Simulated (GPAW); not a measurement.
Computed results, one entry a study.

```
Dielectric function and optical constants of KMgF3
1.0
     3.98590    0.00000    0.00000
     0.00000    3.98590    0.00000
     0.00000    0.00000    3.98590
K Mg F
1 1 3
Direct
  0.50000 0.50000 0.50000
  0.00000 0.00000 0.00000
  0.00000 0.00000 0.50000
  0.00000 0.50000 0.00000
  0.50000 0.00000 0.00000
# method: DFT, PBE, plane-wave PAW (GPAW data sets), scalar-relativistic, RPA, optical limit (and 2 further levels or steps)
# program: GPAW 26.7.0
# settings of one run: response mesh 8×8×8, line width 0.15 eV, local field cutoff 50 eV, cutoff 500 eV, RPA kernel
# cost: 3 runs, 79 s in all on 1 thread of Arm Neoverse V2, shared host (the runs of this entry)
# notes: In this version of GPAW the matrix elements of the optical limit are incomplete, which can lower ε − 1 by up to a tenth where first-row anions or d states rule, and shift it by more in d metals. Excitons and phonon-assisted transitions are missing; PBE gaps are as a rule too small, which pulls the onset down and ε∞ up. Distinct maxima of Im ε, read by a parabola through the highest points, lie at 9.08 eV (0.78), 11.48 eV (2.3) and 12.93 eV (1.3).
# electronic dielectric constant ε∞, mean over x, y and z (by symmetry where fewer were run) (RPA): 1.98
# main peak of Im epsilon, first axis: 11.5 eV
```

[Machine, clock and banner lines and Python warnings are left out of the logs.]

[Logs are printed without paths, hosts, clocks, repeated set-up lines and the standing remarks that a program may print on its own settings, such as how far it seeks lower states.]

[Hosts, paths, dates, database ids (printed as entryN), source tags and the programs' standing remarks are cut or masked in the printed files.]
